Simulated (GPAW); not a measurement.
# PbO2 (Plattnerite): optical spectrum from first principles

Aim: the dielectric function of PbO2 (Plattnerite), and the optical constants that follow from it.

Main program and level: GPAW 26.7.0; DFT, PBE, plane-wave PAW (GPAW data sets), scalar-relativistic, RPA, optical limit.

## Step 1: Set-up

It takes space group P4_2/mnm (No. 136, tetragonal). Conventional cell: a = 4.958 Å, b = 4.958 Å, c = 3.388 Å, α = 90.00°, β = 90.00°, γ = 90.00°. Nearest to Pb lie 6 O at 2.15 to 2.17 Å. O has 3 Pb at 2.15 to 2.17 Å nearest. Farther neighbours and most contacts between anions are not listed.

## Step 2: Ground state

The self-consistent density comes first; it also tells whether there is a gap, which decides the occupations and the need for a Drude term.

This step: DFT, PBE, plane-wave PAW (GPAW data sets), scalar-relativistic, ground state (GPAW 26.7.0).

gs.py

```python
from ase import Atoms
from ase.dft.bandgap import bandgap
from gpaw import GPAW, PW, FermiDirac

atoms = Atoms(['Pb', 'Pb', 'O', 'O', 'O', 'O'],
              cell=[[4.957700000000, 0.000000000000, 0.000000000000],
                    [0.000000000000, 4.957700000000, 0.000000000000],
                    [0.000000000000, 0.000000000000, 3.387900000000]],
              scaled_positions=[[0.500000000000, 0.500000000000, 0.500000000000],
                                [0.000000000000, 0.000000000000, 0.000000000000],
                                [0.807200000000, 0.192800000000, 0.500000000000],
                                [0.692800000000, 0.692800000000, 0.000000000000],
                                [0.192800000000, 0.807200000000, 0.500000000000],
                                [0.307200000000, 0.307200000000, 0.000000000000]],
              pbc=[True, True, True])
atoms.calc = GPAW(mode=PW(500), xc='PBE', kpts={'size': (5, 5, 7), 'gamma': True},
                  occupations=FermiDirac(0.05), maxiter=150, txt='gs.txt')
print('energy (eV)', atoms.get_potential_energy())
print('Fermi level (eV)', atoms.calc.get_fermi_level())
print('valence electrons', atoms.calc.get_number_of_electrons())
print('gap (eV)', bandgap(atoms.calc, output=None)[0])
print('direct gap (eV)', bandgap(atoms.calc, direct=True, output=None)[0])
atoms.calc.write('gs.gpw')
```

Launch:

```
> OMP_NUM_THREADS=1 python gs.py
```

Numbers of over 12 decimals in the logs are rounded to 6 here.

The log of the run:

```text
__  _  _
 | _ |_)|_||  |
 |__||  | ||/\| - 26.7.0

Versions:
  Python: 3.12.14
  ASE:    3.29.0
  Numpy:  2.5.5
  Scipy:  1.18.1
  Libxc:  7.0.0

Input parameters:
  mode=PW(ecut=500.0),
  kpts=MonkhorstPack(size=(5, 5, 7), gamma=True),
  maxiter=150,
  occupations=Occupations(name='fermi-dirac', width=0.05, fixmagmom=False),
  xc=XC(name='PBE')

Diagonalizing LCAO Hamiltonian
Converting LCAO to pw mode
    .-----------.
   /|           |
  / |           |
 *  | O  Pb     |
 |  .------O----.
 | /       O   /
 |/   O       /
 Pb----------*

Atoms  # Å, Bohr magnetons
|   | symbol |        x |        y |        z |    initial magnetic moments |
| 0 |     Pb | 2.478850 | 2.478850 | 1.693950 | ( 0.0000,  0.0000,  0.0000) |
| 1 |     Pb | 0.000000 | 0.000000 | 0.000000 | ( 0.0000,  0.0000,  0.0000) |
| 2 |      O | 4.001855 | 0.955845 | 1.693950 | ( 0.0000,  0.0000,  0.0000) |
| 3 |      O | 3.434695 | 3.434695 | 0.000000 | ( 0.0000,  0.0000,  0.0000) |
| 4 |      O | 0.955845 | 4.001855 | 1.693950 | ( 0.0000,  0.0000,  0.0000) |
| 5 |      O | 1.523005 | 1.523005 | 0.000000 | ( 0.0000,  0.0000,  0.0000) |

Unit cell  # Å
| periodic |        x |        y |        z |  lengths |    angles |
|      yes | 4.957700 | 0.000000 | 0.000000 | 4.957700 | 90.000000 |
|      yes | 0.000000 | 4.957700 | 0.000000 | 4.957700 | 90.000000 |
|      yes | 0.000000 | 0.000000 | 3.387900 | 3.387900 | 90.000000 |

Number of symmetries: 8
Symmetry operations  # r_c * U_cc + t_c -> r_c
|   | kind |            matrix            |
| 0 |  E   |  1, 0, 0,  0, 1, 0,  0, 0, 1 |
| 1 |  σ   |  1, 0, 0,  0, 1, 0,  0, 0,-1 |
| 2 |  σ   |  0, 1, 0,  1, 0, 0,  0, 0, 1 |
| 3 |  C2  |  0, 1, 0,  1, 0, 0,  0, 0,-1 |
| 4 |  σ   |  0,-1, 0, -1, 0, 0,  0, 0, 1 |
| 5 |  C2  |  0,-1, 0, -1, 0, 0,  0, 0,-1 |
| 6 |  C2  | -1, 0, 0,  0,-1, 0,  0, 0, 1 |
| 7 |  i   | -1, 0, 0,  0,-1, 0,  0, 0,-1 |

BZ-sampling:
  Number of BZ points: 175
  Number of IBZ points: 36

  Monkhorst-Pack size: [5, 5, 7]
  Monkhorst-Pack shift: [0, 0, 0]

K-points  # in reciprocal-cell coordinates
|     |                                coordinates |     weight |
|   0 | (  0.00000000,   0.00000000,   0.00000000) | 0.00571429 |
|   1 | (  0.00000000,   0.00000000,   0.14285714) | 0.01142857 |
|   2 | (  0.00000000,   0.00000000,   0.28571429) | 0.01142857 |
|   3 | (  0.00000000,   0.00000000,   0.42857143) | 0.01142857 |
|   4 | (  0.20000000,  -0.20000000,   0.00000000) | 0.01142857 |
|   5 | (  0.20000000,  -0.20000000,   0.14285714) | 0.02285714 |
|   6 | (  0.20000000,  -0.20000000,   0.28571429) | 0.02285714 |
|   7 | (  0.20000000,  -0.20000000,   0.42857143) | 0.02285714 |
|   8 | (  0.20000000,   0.00000000,   0.00000000) | 0.02285714 |
|   9 | (  0.20000000,   0.00000000,   0.14285714) | 0.04571429 |
| ... |                                            |            |
|  35 | (  0.40000000,   0.40000000,   0.42857143) | 0.02285714 |

Plane wave coefficients: 2124
Cutoff: 500.0 eV

Spin-components: 1 (collinear spins)
Bands:           34
Projectors:      32
Spin-degeneracy: 2
Datatype:        complex128

Parallelization:
  kpt:    1
  domain: 1
  band:   1

Density:
  Valence electrons: 52.0
  Components: 1
  Grid points: [27 27 18]
  Charge: 0.0  # |e|

Potential:
  Grid points: [27 27 18]

species:
  Pb:
    name:    Lead
    id:
    Z:       82.0
    valence: 14
    core:    68
    charge:  0.0  # [|e|]
    compensation charges:
      type: gauss
      rc: 0.38  # [Å]
      lmax: 2
    cutoffs:
      filter: 2.36  # [Å]
      core: 2.43  # [Å]
    projectors
    | kind |    occ | energy [eV] | rcut [Å] |
    |   6s |  2.000 |     -11.969 |    1.259 |
    |   6p |  2.000 |      -3.506 |    1.275 |
    |   5d | 10.000 |     -21.211 |    1.217 |
    |    s |        |      15.243 |    1.259 |
    |    p |        |      23.705 |    1.275 |
    |    d |        |       6.001 |    1.217 |

    Using partial waves for Pb as LCAO basis

  O:
    name:    Oxygen
    id:
    Z:       8.0
    valence: 6
    core:    2
    charge:  0.0  # [|e|]
    compensation charges:
      type: gauss
      rc: 0.21  # [Å]
      lmax: 2
    cutoffs:
      filter: 1.17  # [Å]
      core: 0.83  # [Å]
    projectors
    | kind |    occ | energy [eV] | rcut [Å] |
    |   2s |  2.000 |     -23.961 |    0.688 |
    |   2p |  4.000 |      -9.029 |    0.598 |
    |    s |        |       3.251 |    0.688 |
    |    p |        |      18.182 |    0.598 |
    |    d |        |       0.000 |    0.619 |

    Using partial waves for O as LCAO basis

Reference energy: -1142712.335933  # eV

eigensolver:
  PPCG
  Converge bands: occupied
  niter=2

density mixing:
  MSR1-Mixer
  Pratt-step length: 0.05
  Maximum mixing coefficient: 0.75
  Old densities: 10
  SVD Regularization: 0.005
  Good broyden scale: 1.0
  Trust region scale: 1.0
  Backstep threshold: 4.0
  History deletion threshold: 6.0
  Fourier metric: weight=20.0, sigma=0.015

occupation numbers:
  Fermi-Dirac:
    width: 0.0500  # eV

poisson solver:
  ecut: 4000.0  # eV

xc functional:
  name: PBE with 2 nearest neighbor stencil

convergence criteria:
- Maximum [total energy] change in last 3 cyles: 0.0005 eV / valence electron
- Maximum integral of absolute [dens]ity change: 0.0001 electrons / valence electron
- Maximum integral of absolute [eigenst]ate change: 4e-08 eV^2 / valence electron
maximum number of iterations: 150

SCF iterations
|iter     |      energy | eigst |  dens |
|iter:   1||  -36.775911 | +0.25 |       |
|iter:   2||  -35.368644 | -1.19 | -0.88 |
|iter:   3||  -31.726606 | -0.44 | -0.94 |
|iter:   4||  -31.698939 | -2.55 | -1.47 |
|iter:   5||  -31.704835 | -3.15 | -1.78 |
|iter:   6||  -31.705560c| -4.39 | -2.83 |
|iter:   7||  -31.705720c| -4.52 | -3.18 |
|iter:   8||  -31.705659c| -5.18 | -3.29 |
|iter:   9||  -31.705660c| -6.80 | -4.18c|
|iter:  10||  -31.705660c| -7.46c| -4.69c|

Converged in 10 steps
SCF loop duration: 48.845 s (4.884 s/step)
Energy contributions relative to reference atoms: (reference = -1142712.335933)

Energy contributions:
  Kinetic:          70.020468
  Coulomb:         -59.835300
  Zero:             -0.441081
  External:          0.000000
  Xc:              -41.448826
  Entropy:          -0.001844
  Spinorbit:         0.000000
  ----------------------------
  Free energy:     -31.706582
  Extrapolated:    -31.705660

dipole moment: (-20.157871, -20.157871, -32.871626)  # |e|*Ang

Fermi level: 5.265
Eigenvalues  # (at kpt = [0.000, 0.000, 0.000])
| band index |      eig [eV] | occ [0-2] |
|          0 |       -13.213 |     2.000 |
|        ... |               |           |
|         18 |         3.089 |     2.000 |
|         19 |         3.408 |     2.000 |
|         20 |         3.467 |     2.000 |
|         21 |         4.571 |     2.000 |
|         22 |         4.571 |     2.000 |
|         23 |         4.612 |     2.000 |
|         24 |         4.613 |     2.000 |
|         25 |         4.628 |     2.000 |
|         26 |         5.269 |     0.958 |
|         27 |         9.681 |     0.000 |
|         28 |        11.133 |     0.000 |
|         29 |        11.136 |     0.000 |
|         30 |        14.979 |     0.000 |
|         31 |        15.238 |     0.000 |
|         32 |        16.448 |     0.000 |
|         33 |        19.119 |     0.000 |

Gap: 0.139 eV
Transition (v -> c):
  (s=0, k=1, n=25, [0.00, 0.00, 0.14]) -> (s=0, k=0, n=26, [0.00, 0.00, 0.00])
Direct/indirect transitions are different
Direct gap: 0.458 eV
Transition at: (s=0, k=8, n=25, [0.20, 0.00, 0.00])

--- standard output ---
energy (eV) -31.705660
Fermi level (eV) 5.264936
valence electrons 52.0
gap (eV) 0.138554
direct gap (eV) 0.458449
```

It took 53 s on 1 thread of Arm Neoverse V1, shared host; peak memory 0.2 GiB.

This step gave:

| Property | Result |
| --- | --- |
| energy | -31.71 eV |
| Fermi energy | 5.265 eV |
| electrons | 52 |

The gap, 0.14 eV, is so small that the occupations stay smeared, and the carriers that the smearing makes get a Drude term.

## Step 3: Bands for the response

The response needs many more empty bands than the density does.

This step: DFT, PBE, plane-wave PAW (GPAW data sets), scalar-relativistic, bands at fixed density (GPAW 26.7.0).

nscf.py

```python
from ase.dft.bandgap import bandgap
from gpaw import GPAW, FermiDirac

calc = GPAW('gs.gpw').fixed_density(kpts={'size': (6, 6, 9), 'gamma': True}, nbands=71, convergence={'bands': 65},
                                    occupations=FermiDirac(0.05), txt='nscf.txt')
print('gap (eV)', bandgap(calc, output=None)[0])
print('direct gap (eV)', bandgap(calc, direct=True, output=None)[0])
print('top band over the Fermi level (eV)', min(calc.get_eigenvalues(kpt=k)[64] for k in range(len(calc.get_ibz_k_points()))) - calc.get_fermi_level())
calc.write('full.gpw', mode='all')
```

Launch:

```
> OMP_NUM_THREADS=1 python nscf.py
```

The log of the run:

```text
Diagonalizing LCAO Hamiltonian
Converting LCAO to pw mode
convergence criteria:
- Maximum integral of absolute [eigenst]ate change: 4e-08 eV^2 / valence electron
maximum number of iterations: 150

SCF iterations
|iter     |      energy | eigst |  dens |
|iter:   1||             | +3.28 |       |
|iter:   2||             | +2.09 |       |
|iter:   3||             | +1.10 |       |
|iter:   4||             | +0.27 |       |
|iter:   5||             | -0.25 |       |
|iter:   6||             | -0.70 |       |
|iter:   7||             | -1.07 |       |
|iter:   8||             | -1.46 |       |
|iter:   9||             | -1.79 |       |
|iter:  10||             | -2.12 |       |
|iter:  11||             | -2.41 |       |
|iter:  12||             | -2.70 |       |
|iter:  13||             | -2.97 |       |
|iter:  14||             | -3.28 |       |
|iter:  15||             | -3.55 |       |
|iter:  16||             | -3.86 |       |
[...]
|iter:  21||             | -5.28 |       |
|iter:  22||             | -5.62 |       |
|iter:  23||             | -5.94 |       |
|iter:  24||             | -6.29 |       |
|iter:  25||             | -6.61 |       |
|iter:  26||             | -6.91 |       |
|iter:  27||             | -7.16 |       |
|iter:  28||             | -7.39 |       |
|iter:  29||             | -7.59c|       |
SCF steps: 29
  __  _  _
 | _ |_)|_||  |
 |__||  | ||/\| - 26.7.0

Versions:
  Python: 3.12.14
  ASE:    3.29.0
  Numpy:  2.5.5
  Scipy:  1.18.1
  Libxc:  7.0.0

Input parameters:
  mode=PW(ecut=500.0),
  convergence={'bands': 65},
  gpts=array([27, 27, 18]),
  kpts=MonkhorstPack(size=(6, 6, 9), gamma=True),
  maxiter=150,
  nbands=71,
  occupations=Occupations(name='fermi-dirac', width=0.05, fixmagmom=False),
  parallel={},
  xc=XC(name='PBE')

--- standard output ---
gap (eV) 0.085954
direct gap (eV) 0.204947
top band over the Fermi level (eV) 31.124563
```

Elapsed: 8.6 min, on 1 thread; peak memory 0.36 GiB.

(Part 1 of 2 ends here.)

[Machine, clock and banner lines and Python warnings are left out of the logs.]

[Logs are printed without paths, hosts, clocks, repeated set-up lines and the standing remarks that a program may print on its own settings, such as how far it seeks lower states.]

[Hosts, paths, dates, database ids (printed as entryN), source tags and the programs' standing remarks are cut or masked in the printed files.]
